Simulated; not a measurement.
Planning a run of the program on ReSe2 (layers cut from the bulk crystal). The input:

```yaml
crystal:
  lattice:
    - [6.5168608899, -0.0687736726, 0.0]
    - [-3.2676615932, 5.8562068864, 0.0]
    - [0.0, 0.0, 30.8]
  atoms:
    - { symbol: Se, position: [0.9771816701, 0.3358341485, 0.445517196] }
    - { symbol: Se, position: [0.4865001905, 0.3878911192, 0.4386807865] }
    - { symbol: Se, position: [0.9872324562, 0.8465775793, 0.4594047552] }
    - { symbol: Se, position: [0.4805923478, 0.8814252825, 0.4536492854] }
    - { symbol: Re, position: [0.2021173185, 0.234041881, 0.4993166992] }
    - { symbol: Re, position: [0.6500650875, 0.2616883945, 0.497913531] }
    - { symbol: Re, position: [0.1481542775, 0.6246665988, 0.502086469] }
    - { symbol: Re, position: [0.5961020465, 0.6523131123, 0.5006833008] }
    - { symbol: Se, position: [0.8109869088, 0.039777414, 0.5405952448] }
    - { symbol: Se, position: [0.3176270172, 0.0049297109, 0.5463507146] }
    - { symbol: Se, position: [0.3117191745, 0.4984638741, 0.5613192135] }
    - { symbol: Se, position: [0.8210376949, 0.5505208449, 0.554482804] }
  periodic: [true, true, false]
kpoints:
  mp_grid: { grid: [2, 2, 1] }
hamiltonian:
  xc: pbesol
  pseudopotentials: { kind: paw, paw: { folder: soft_1 }, xc_functional: pbe }
scf:
  occupations: { method: fixed }
gw:
  n_empty_bands: 393
  ecut_chi: 28
  qp_bands: [v4, c4]
  qp_kpoints: band_edges
  screening: { model: contour_deformation }
```

```sh
dft run input.yaml --threads 4 --pin off --max-ram 17510MiB --backend cpu --events-out ev --progress --plain --runs-dir out
```

Q: Estimate wall time and host memory on 4 threads of Arm Neoverse V2, shared host.

It took 3.3 min; on shared hardware allow 98 s to 6.5 min. Peak host memory was 6.9 GiB. The sizes that set the cost: 22787 plane waves a state, 4 irreducible k points, 487 bands summed, 385 plane waves in the screening and 11 SCF cycles.

The screening grows as filled bands × empty bands × pairs of k points, times the square of the screening basis for the matrix.

[Paths, hosts, dates, memory and timing lines, banners, echoed tables and standing remarks are left out of the program output.]

[Logs are printed without paths, hosts, clocks, repeated set-up lines and the standing remarks that a program may print on its own settings, such as how far it seeks lower states.]

[Runs of the session that timed out or met a known fault of the program may be left out.]

[Cells called generated may have been cut or substituted from an entry of the Crystallography Open Database or the Materials Project.]

[Hosts, paths, dates, database ids (printed as entryN), source tags and the programs' standing remarks are cut or masked in the printed files.]
